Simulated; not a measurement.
# From LDA to G0W0: WSeS (2H monolayer)

How far does one-shot GW move the LDA gap of WSeS (2H monolayer)?

Calculated with an electronic-structure code; LDA, then G0W0 on it, plane waves, PAW.

**The experiments to reproduce.**

- Gap 1.84 eV: optical gap, neutral exciton emission from PL; photoluminescence; 300 K; monolayer (non-encapsulated monolayer on SiO2/Si) (“The Defects Genome of 2D Janus Transition Metal Dichalcogenides”, 2024, arxiv:2403.06165).

### Step 1. The structure

The cell holds 3 atoms: 1 W, 1 S and 1 Se. Its edges and angles: a = 3.252 Å, b = 3.252 Å, c = 33.700 Å, α = 90.0°, β = 90.0°, γ = 120.0°. Vacuum lies along c.

The start is a generated structure, not a measured one. Spin-orbit coupling is left out unless a step names it. The Coulomb interaction is cut off across the vacuum.

### Step 2. Relaxing the structure

A relaxation at this level of theory: leftover forces would pass straight into the levels.

This step: DFT, LDA, plane waves, PAW; PAW set soft_1.

Input file input.yaml:

```yaml
crystal:
  lattice:
    - [3.2525, 0.0, 0.0]
    - [-1.62625, 2.8167476258, 0.0]
    - [0.0, 0.0, 33.7]
  atoms:
    - { symbol: W, position: [0.3333333333, 0.6666666667, 0.5] }
    - { symbol: S, position: [0.6666666667, 0.3333333333, 0.5480712166] }
    - { symbol: Se, position: [0.6666666667, 0.3333333333, 0.4519287834] }
  periodic: [true, true, false]
kpoints:
  mp_grid: { grid: [9, 9, 1] }
hamiltonian:
  xc: lda
  pseudopotentials: { kind: paw, paw: { folder: soft_1 }, xc_functional: pbe }
scf:
  occupations: { method: fermi_dirac, width: 0.02 }
relax:
  f_tol: 0.01
  max_steps: 100
  cell: {}
```

Launch:

```
$ dft run input.yaml --threads 3 --pin off --max-ram 92160MiB --backend cuda --events-out ev --progress --plain --runs-dir out --devices 1 --max-vram 13GiB
```

Numbers of over 12 decimals in the logs are rounded to 6 here.

What it wrote:

```text
GPUs: using 1 of 1 available (devices: 1).
Engine: dft, x86_64-unknown-linux-gnu
Pseudopotentials: kind: paw
Pseudopotential: W, paw, valence charge 14, recommended cutoff 420 eV (normal), soft_1/W.paw
Pseudopotential: S, paw, valence charge 6, recommended cutoff 420 eV (normal), soft_1/S.paw
Pseudopotential: Se, paw, valence charge 16, recommended cutoff 420 eV (normal), soft_1/Se.paw
Functional definition: SPW92
  exchange = slater_x
  correlation = pw_c
device memory: the entry about to start is reckoned to put 1.7 GiB on a device that reports 58.1 GiB free (of which the cap on the GPU budget leaves the run 13.0 GiB)
GPU FFT provider: cuFFT
GPU libraries: cuBLAS 13.8.2, cuFFT 12.4.0, cuSOLVER 12.3.4
Crystal: 3 atoms, lattice volume = 308.742 Å³
Basis set: ecut = 420 eV, 6161 PW (Γ)
Bands: 22, of which v1, the nominal top of the filled ones, is band 18 counted from 1 (17 counted from 0)
Symmetry: 6 space group operations
Space group: P3m1 (ITA 156), of the structure as read, at distance tolerance 6.8e-5 Å
k-points: 12 of 81 (time reversal used)
Non-local potential: W, projectors of the file, l = 0: 3, l = 1: 2, l = 2: 2, l = 3: 1
Non-local potential: S, projectors of the file, l = 0: 2, l = 1: 2, l = 2: 1
Non-local potential: Se, projectors of the file, l = 0: 2, l = 1: 2, l = 2: 3, l = 3: 1
PAW form: soft (Blöchl's): semilocal exchange-correlation on the pseudo side does not see the compensation charge
PAW frozen core: W, regenerated for the run's functional, and the local potential with it (the file was generated under x = pbe(κ = 0.804, μ = 0.219515), c = pbe(β = 0.066725))
PAW frozen core: S, regenerated for the run's functional, and the local potential with it (the file was generated under x = pbe(κ = 0.804, μ = 0.219515), c = pbe(β = 0.066725))
PAW frozen core: Se, regenerated for the run's functional, and the local potential with it (the file was generated under x = pbe(κ = 0.804, μ = 0.219515), c = pbe(β = 0.066725))
PAW one-centre angular grid: W, 590 points (default); XC on 64 Gauss nodes
PAW one-centre angular grid: S, 110 points (default); XC on 64 Gauss nodes
PAW one-centre angular grid: Se, 590 points (default); XC on 64 Gauss nodes
Initial density: superposition of atomic densities (neutral atoms: chi_scale 0, normalization atom)
Initial wavefunctions: pseudopotential atomic-orbital guess
GPU buffer pool allocated for 138240 grid points (all kernels)
GPU transforms: local potential and band sums: pruned to the plane-wave sphere, on 24×24×225
Functional: x = slater, c = lda
SCF iter   1: F=—  HF=-16385.874882 eV  |F-HF|=—  |Δ(HF+E_count)|=         —  Δρ=1.66e-2  dr2=1.23e0  ethr=3.10e-3  ⟨swp⟩=17.2  Hψ=2354  notcnv=0
preconditioner: auto → Resta (q_TF=auto, 1.907 Å⁻¹)  ε∞=2.1  [insulator: Δε(μ)=1.611 eV  Ē_g=8.628 eV  σ=0.020 eV  W_gap=1.00  n_scr=20 (ndim 8)  ℏωp=9.0 eV  f_vac=0.784  D(μ)=0.00/eV (n_scr^D=0)  ε∞_Penn≈2.1  vacuum switching on, ρ_ref=5.4e-3 e/Å³]
SCF iter   2: F=—  HF=-16385.549276 eV  |F-HF|=—  |Δ(HF+E_count)|=   3.26e-1  Δρ=7.79e-3  dr2=5.86e-1  ethr=3.10e-3  ⟨swp⟩=3.9  Hψ=574  notcnv=0
SCF iter   3: F=—  HF=-16385.625467 eV  |F-HF|=—  |Δ(HF+E_count)|=   7.62e-2  Δρ=6.97e-3  dr2=1.61e0  ethr=1.63e-3  ⟨swp⟩=4.9  Hψ=566  notcnv=0  recentre
SCF iter   4: F=—  HF=-16385.474460 eV  |F-HF|=—  |Δ(HF+E_count)|=   1.51e-1  Δρ=2.12e-3  dr2=1.06e-2  ethr=1.63e-3  ⟨swp⟩=3.7  Hψ=505  notcnv=0
SCF iter   5: F=—  HF=-16385.478926 eV  |F-HF|=—  |Δ(HF+E_count)|=   4.47e-3  Δρ=1.53e-3  dr2=2.44e-2  ethr=2.95e-5  ⟨swp⟩=5.2  Hψ=828  notcnv=0
SCF iter   6: F=—  HF=-16385.475434 eV  |F-HF|=—  |Δ(HF+E_count)|=   3.49e-3  Δρ=3.65e-4  dr2=1.07e-3  ethr=2.95e-5  ⟨swp⟩=3.5  Hψ=499  notcnv=0
SCF iter   7: F=—  HF=-16385.475154 eV  |F-HF|=—  |Δ(HF+E_count)|=   2.80e-4  Δρ=1.11e-4  dr2=3.85e-5  ethr=2.97e-6  ⟨swp⟩=3.7  Hψ=666  notcnv=0
SCF iter   8: F=—  HF=-16385.475355 eV  |F-HF|=—  |Δ(HF+E_count)|=   2.01e-4  Δρ=2.84e-5  dr2=3.86e-6  ethr=1.07e-7  ⟨swp⟩=2.9  Hψ=524  notcnv=0
SCF iter   9: F=—  HF=-16385.475356 eV  |F-HF|=—  |Δ(HF+E_count)|=   9.71e-7  Δρ=7.22e-6  dr2=2.55e-7  ethr=1.07e-8  ⟨swp⟩=3.2  Hψ=579  notcnv=0
SCF iter  10: F=-16385.475356 eV  HF=-16385.475356 eV  |F-HF|=1.97e-8  |Δ(HF+E_count)|=   2.47e-7  Δρ=1.91e-6  dr2=1.60e-8  ethr=2.78e-10  ⟨swp⟩=7.8  Hψ=1264  notcnv=0
SCF 1 converged in 10 iterations: F = -16385.475356 eV  dr2 = 1.60e-8
  greatest PAW one-centre occupation: 1.000 electrons in one spin orbital (limit 2), on the Se atom at site 2 (counted from 0), in its partial waves of l = 2
relax step   1: F+E_penalty+E_count = -16385.47535629 eV  Δ(F+E_penalty+E_count) = +0.000e0 eV  max|allowed force component| = 2.485e0 eV/Å  Δτ_max = 0.0000 Å  P = -4.152 N/m  Ω = 308.742 Å³  fix = [c, alpha, beta]  reactions: c +0.000 N/m  (10 SCF iters, dr2 threshold 1.00e-7 eV, accepted)
[...]
relax step   2: F+E_penalty+E_count = -16385.60332062 eV  Δ(F+E_penalty+E_count) = -1.280e-1 eV  max|allowed force component| = 1.532e0 eV/Å  Δτ_max = 0.0885 Å  P = +1.233 N/m  Ω = 294.067 Å³  energy of the carried Pulay correction = +7.940e-4 eV  fix = [c, alpha, beta]  reactions: c +0.000 N/m  (9 SCF iters, dr2 threshold 3.00e-7 eV, accepted)
[...]
relax step   3: F+E_penalty+E_count = -16385.64149631 eV  Δ(F+E_penalty+E_count) = -3.818e-2 eV  max|allowed force component| = 1.828e-1 eV/Å  Δτ_max = 0.0340 Å  P = -0.251 N/m  Ω = 296.145 Å³  energy of the carried Pulay correction = +6.792e-4 eV  fix = [c, alpha, beta]  reactions: c -0.000 N/m  (8 SCF iters, dr2 threshold 3.00e-7 eV, accepted)
[...]
relax step   4: F+E_penalty+E_count = -16385.64233436 eV  Δ(F+E_penalty+E_count) = -8.381e-4 eV  max|allowed force component| = 6.644e-2 eV/Å  Δτ_max = 0.0087 Å  P = +0.065 N/m  Ω = 296.226 Å³  energy of the carried Pulay correction = +6.747e-4 eV  fix = [c, alpha, beta]  reactions: c +0.000 N/m  (7 SCF iters, dr2 threshold 3.00e-7 eV, accepted)
[...]
relax step   5: F+E_penalty+E_count = -16385.64246615 eV  Δ(F+E_penalty+E_count) = -1.318e-4 eV  max|allowed force component| = 3.019e-3 eV/Å  Δτ_max = 0.0028 Å  P = +0.012 N/m  Ω = 296.133 Å³  energy of the carried Pulay correction = +6.799e-4 eV  fix = [c, alpha, beta]  reactions: c +0.000 N/m  (5 SCF iters, dr2 threshold 2.76e-7 eV, accepted)
[...]
relax step   6: F+E_penalty+E_count = -16385.64181305 eV  Δ(F+E_penalty+E_count) = +6.531e-4 eV  max|allowed force component| = 2.961e-3 eV/Å  Δτ_max = 0.0000 Å  P = +0.009 N/m  Ω = 296.133 Å³  fix = [c, alpha, beta]  reactions: c +0.000 N/m  stress off target by 9.31e-3 N/m on what of the cell is left free  SCF on the basis re-selected at this cell (its energy is not comparable with the rows above)  (9 SCF iters)
basis re-selected at this cell: Δ(F+E_penalty+E_count) = +6.531e-4 eV, ΔP = -0.003 N/m vs the last step (what re-selecting the basis moved, of the pressure what is left beyond the Pulay correction that the steps carried, after the strain that the cell walked since its last selection, with what the two solves' SCF thresholds leave and, on support functions, any second-order correction that the steps lacked; it is no m [...]
SCF converged after 9 iterations
Free energy (F): -16385.641813 eV
Harris-Foulkes:  -16385.641813 eV  (|F-HF|=1.31e-10)
Internal energy: -16385.641813 eV  (E = F + TS)
E sigma→0 (E₀):  -16385.641813 eV
Fermi energy:    -4.739404 eV
--- Per-component energies (eV) ---
  E_band       = -1152.688131
  E_kinetic    = 643.189428
  E_local      = -96029.411203  (includes V_loc(G=0)·N_el)
  E_nonlocal   = -334.120497
  E_hartree    = 47673.172090
  E_xc         = -440.288279
  E_vxc        = -406.929139  (∫ρ·V_xc dr)
  E_paw        = -10947.184435  (= ΣΔE_a)
  E_vpaw       = -371.760662  (= ΣTr[D̂ρ^β])
  E_aug_tail   = -0.000211  (compensation charges beyond the density's cutoff)
  E_ewald      = 43046.347487
  E_core_change = 2.653807  (= ΣΔE_core)
  E_smearing   = -0.000000  (= −TS)
  E_closure    = -0.000000  (closes the sum)
  Σ components = -16385.641813   (vs F -16385.641813, Δ=0.00e0)
--- Forces (eV/Å), atoms counted from 1 ---
  atom   1  W      0.00000000     0.00000000    -0.00259256
  atom   2  S      0.00000000    -0.00000000     0.00161425
  atom   3  Se     0.00000000    -0.00000000     0.00208435
  max |Σ_I F_I| component: 1.11e-3 eV/Å
--- 2D stress c σ (N/m, compression-positive) ---
        0.009308       0.000000       0.000000
        0.000000       0.009308       0.000000
        0.000000       0.000000       0.000000
  P = ½ c Tr σ = 0.0093 N/m
--- Band table (eV; the first three rows and the last of 12) ---
  k-point 0: bands = [... 14 lower, -7.9934, -6.8858, -6.8858, -5.8348, -2.5567, -2.5567, -2.2758, -2.2758]
  k-point 1: bands = [... 14 lower, -8.2192, -7.1513, -6.9208, -5.8984, -3.0043, -2.7564, -2.5475, -2.1643]
  k-point 2: bands = [... 14 lower, -8.1691, -7.3093, -7.2569, -6.3592, -3.5877, -2.9325, -2.5956, -1.5255]
  k-point 11: bands = [... 14 lower, -9.4504, -8.9895, -8.0067, -5.6723, -3.7894, -2.5729, -1.6805, -0.0878]
--- Relaxed structure (5 steps of the walk, 5 accepted, 1 SCFs on fresh bases) ---
  F+E_penalty+E_count = -16385.64181305 eV   max|allowed force component| = 2.961e-3 eV/Å   (the final SCF, on the basis selected at the relaxed cell)
  cell:  # Å, volume = 296.1331 Å³
    - [3.185394, 0.0, 0]
    - [-1.592697, 2.758632, 0]
    - [0, 0, 33.7]
  atoms:
    - { symbol: W, position: [0.333333, 0.666667, 0.501696] }
    - { symbol: S, position: [0.666667, 0.333333, 0.547008] }
    - { symbol: Se, position: [0.666667, 0.333333, 0.451295] }
```

The job ended after 18 s (1 × NVIDIA H100 80GB HBM3 (shared by 6 runs) with 3 threads of AMD EPYC 7R13 (Zen 3), shared host; peak memory 0.98 GiB).

Step by step:

```
step  energy less that of the first step (eV)  largest force component (eV/Å)  volume (Å³)
   1                                   0.0000                          2.4848       308.74
   2                                  -0.1280                          1.5319       294.07
   3                                  -0.1661                          0.1828       296.15
   4                                  -0.1670                          0.0664       296.23
   5                                  -0.1671                          0.0030       296.13
  6*                                  -0.1665                          0.0030       296.13
```

Relaxation steps marked * repeat the geometry before them on a plane-wave basis chosen anew for their cell, so energy and pressure can jump there.

The run keeps the 6 symmetry operations that it works with, so distortions that break them were not tested.

```
cell as run  before  after  change
      a (Å)   3.252  3.185  -2.1 %
      b (Å)   3.252  3.185  -2.1 %
```

The atoms that moved most (Å, along periodic axes as changes of fractional coordinates times the final cell, across vacuum about the mean position):

| atom | dx | dy | dz | length |
| --- | --- | --- | --- | --- |
| W1 | 0.000 | 0.000 | 0.057 | 0.057 |
| S2 | 0.000 | 0.000 | -0.036 | 0.036 |
| Se3 | 0.000 | 0.000 | -0.021 | 0.021 |

The relaxed structure:

```xyz
3
Lattice="3.1854 0.0000 0.0000 -1.5927 2.7586 0.0000 0.0000 0.0000 33.7000" Properties=species:S:1:pos:R:3
W     0.0000    1.8391   16.9072
S     1.5927    0.9195   18.4342
Se    1.5927    0.9195   15.2087
```

### Step 3. The LDA band structure

The cheap functional maps the bands first; the places of the edges decide which points the dearer methods must see.

The cell differs from the one that the last finished run ended in (c 33.700 → 29.700 Å).

Input file input.yaml:

```yaml
crystal:
  lattice:
    - [3.1853941413, 0.0, 0.0]
    - [-1.5926970707, 2.7586322474, 0.0]
    - [0.0, 0.0, 29.7]
  atoms:
    - { symbol: W, position: [0.3333333333, 0.6666666667, 0.5028869934] }
    - { symbol: S, position: [0.6666666667, 0.3333333333, 0.5543018499] }
    - { symbol: Se, position: [0.6666666667, 0.3333333333, 0.4456981501] }
  periodic: [true, true, false]
kpoints:
  mp_grid: { grid: [9, 9, 1] }
  band_path:
    path:
      - [0, 0, 0]
      - [0.5, 0, 0]
      - [0.3333333333333, 0.3333333333333, 0]
      - [0, 0, 0]
    npoints: 10
hamiltonian:
  xc: lda
  pseudopotentials: { kind: paw, paw: { folder: soft_1 }, xc_functional: pbe }
scf:
  occupations: { method: fermi_dirac, width: 0.02 }
  n_extra_bands: 5
output:
  eigenvalues: true
  forces: true
  stress: true
  write_density: true
  write_potential: true
  elf: true
  volumetric_format: npy
```

What it wrote:

```text
[...]
GPUs: using 1 of 1 available (devices: 1).
[...]
GPU FFT provider: cuFFT
GPU libraries: cuBLAS 13.8.2, cuFFT 12.4.0, cuSOLVER 12.3.4
Crystal: 3 atoms, lattice volume = 260.984 Å³
Basis set: ecut = 420 eV, 5127 PW (Γ)
Bands: 23, of which v1, the nominal top of the filled ones, is band 18 counted from 1 (17 counted from 0)
Symmetry: 6 space group operations
[...]
k-points: 12 of 81 (time reversal used)
[...]
GPU buffer pool allocated for 115200 grid points (all kernels)
[...]
SCF iter   1: F=—  HF=-16386.099111 eV  |F-HF|=—  |Δ(HF+E_count)|=         —  Δρ=1.80e-2  dr2=1.58e0  ethr=3.10e-3  ⟨swp⟩=18.8  Hψ=2618  notcnv=0
[...]
SCF iter  11: F=-16385.641772 eV  HF=-16385.641772 eV  |F-HF|=3.62e-9  |Δ(HF+E_count)|=   2.57e-8  Δρ=1.12e-6  dr2=2.52e-9  ethr=2.78e-10  ⟨swp⟩=29.6  Hψ=3418  notcnv=0
SCF 1 converged in 11 iterations: F = -16385.641772 eV  dr2 = 2.52e-9
[...]
NSCF: frozen V_eff on 31 k-points, pencils in batches of 32, up to order 104
WARN: The output density's exchange-correlation potential varies sharply where the density is thin. Do not read a vacuum level from v_tot or v_xc, or from such a field of the output density. On a cell that repeats whose density bears no net charge and no dipole along the vacuum's axis use v_es (v_loc + v_h of the components); under efield.dipole_correction with no amplitude use v_es + v_field, which holds any externa [...]
SCF converged after 11 iterations
Free energy (F): -16385.641772 eV
[...]
Internal energy: -16385.641772 eV  (E = F + TS)
E sigma→0 (E₀):  -16385.641772 eV
Fermi energy:    -4.739450 eV
[...]
--- Forces (eV/Å), atoms counted from 1 ---
  atom   1  W     -0.00000000     0.00000000    -0.00266574
  atom   2  S      0.00000000     0.00000000     0.00054900
  atom   3  Se     0.00000000    -0.00000000     0.00214817
  max |Σ_I F_I| component: 3.14e-5 eV/Å
--- 2D stress c σ (N/m, compression-positive) ---
        0.009346       0.000000       0.000000
        0.000000       0.009346       0.000000
        0.000000       0.000000       0.000000
  P = ½ c Tr σ = 0.0093 N/m
--- Band table (eV; the first three rows and the last of 12) ---
  k-point 0: bands = [... 14 lower, -7.9934, -6.8859, -6.8859, -5.8348, -2.5567, -2.5567, -2.2758, -2.2758, ... 1 higher]
  k-point 1: bands = [... 14 lower, -8.2192, -7.1513, -6.9209, -5.8984, -3.0044, -2.7565, -2.5475, -2.1644, ... 1 higher]
  k-point 2: bands = [... 14 lower, -8.1691, -7.3094, -7.2570, -6.3592, -3.5877, -2.9325, -2.5957, -1.5255, ... 1 higher]
  k-point 11: bands = [... 14 lower, -9.4505, -8.9896, -8.0067, -5.6724, -3.7895, -2.5729, -1.6806, -0.0878, ... 1 higher]
```

The job ended after 6.7 s (1 × NVIDIA H100 80GB HBM3 (shared by 6 runs) with 3 threads; peak memory 0.96 GiB).

Reading the cycles: dr2 is the Hartree energy of the density residual (eV), the measure of convergence; HF is the Harris–Foulkes estimate of the energy, which meets the free energy F at convergence.

This step gave:

| Item | Value |
| --- | --- |
| filled bands | 18 |
| gap | 1.830 eV |
| valence top at | K |
| conduction bottom at | k = (0.167, 0.167, 0.000) |
| least direct gap | 1.883 eV |
| cell height | 29.70 Å |
| thickness between outer atoms | 3.226 Å |
| ionisation potential (top face) | 6.026 eV |
| electron affinity (top face) | 4.196 eV |

The gap is indirect, with the least direct gap 0.05 eV higher.

The electronic bands at the labelled points (eV, zero at the top of the highest nominally filled band):

| point | band 15 | band 16 | band 17 | band 18 | band 19 | band 20 | band 21 | band 22 |
| --- | --- | --- | --- | --- | --- | --- | --- | --- |
| Γ | -2.32 | -1.21 | -1.21 | -0.16 | 3.12 | 3.12 | 3.40 | 3.40 |
| halfway | -2.59 | -1.70 | -1.55 | -0.85 | 2.09 | 2.67 | 3.21 | 4.29 |
| M | -3.25 | -2.16 | -0.90 | -0.87 | 2.86 | 3.13 | 3.96 | 4.82 |
| halfway | -3.42 | -2.69 | -2.14 | -0.35 | 2.53 | 3.45 | 3.75 | 4.67 |
| K | -3.78 | -3.32 | -2.33 | 0.00 | 1.88 | 3.10 | 3.99 | 5.58 |
| halfway | -3.38 | -2.05 | -1.37 | -0.70 | 1.83 | 2.73 | 3.03 | 4.63 |
| Γ | -2.32 | -1.21 | -1.21 | -0.16 | 3.12 | 3.12 | 3.40 | 3.40 |

Valence density in the ca plane at fractional y = 0.333, with atoms of S and Se within 0.2 Å of it. It is the smooth field of the valence electrons, not physical close to the nuclei.

Ten steps, logarithmic in the rise over the least value, from '0' (0 e/Å³) to '9' (43 e/Å³), each cell a mean:
```
00000000000000000012221111122211000000000000
00000000000000000136742111122221000000000000
00000000000000000148962111121122100000000000
00000000000000000125642111122221000000000000
00000000000000000012221111112211000000000000
00000000000000000000111122111100000000000000
00000000000000000000001122110000000000000000
00000000000000000001111111111100000000000000
```
Columns run along c (16.0 Å, from fractional 0.20 to 0.74 of the cell), rows up along a (3.2 Å). Atoms in or near the plane, at fractional coordinates: S at (0.55, 0.67), Se at (0.45, 0.67).

ELF in the ca plane at fractional y = 0.333, with atoms of S and Se within 0.2 Å of it. It is the smooth field of the valence electrons, not physical close to the nuclei.

Values, 5 rows by 16 columns, each cell a mean:
```
0.00 0.00 0.00 0.00 0.03 0.42 0.81 0.66 0.45 0.43 0.71 0.84 0.38 0.02 0.00 0.00
0.00 0.00 0.00 0.00 0.07 0.61 0.84 0.29 0.46 0.47 0.22 0.90 0.58 0.06 0.00 0.00
0.00 0.00 0.00 0.00 0.03 0.42 0.80 0.65 0.45 0.42 0.69 0.83 0.39 0.03 0.00 0.00
0.00 0.00 0.00 0.00 0.00 0.07 0.31 0.45 0.27 0.27 0.43 0.27 0.05 0.00 0.00 0.00
0.00 0.00 0.00 0.00 0.00 0.06 0.29 0.43 0.25 0.25 0.41 0.25 0.04 0.00 0.00 0.00
```
Columns run along c (16.0 Å, from fractional 0.20 to 0.74 of the cell), rows up along a (3.2 Å). Atoms in or near the plane, at fractional coordinates: S at (0.55, 0.67), Se at (0.45, 0.67).

(Continued in part 2 of 2.)

[Paths, hosts, dates, memory and timing lines, banners, echoed tables and standing remarks are left out of the program output.]

[Logs are printed without paths, hosts, clocks, repeated set-up lines and the standing remarks that a program may print on its own settings, such as how far it seeks lower states.]

[Runs of the session that timed out or met a known fault of the program may be left out.]

[Cells called generated may have been cut or substituted from an entry of the Crystallography Open Database or the Materials Project.]

[Hosts, paths, dates, database ids (printed as entryN), source tags and the programs' standing remarks are cut or masked in the printed files.]
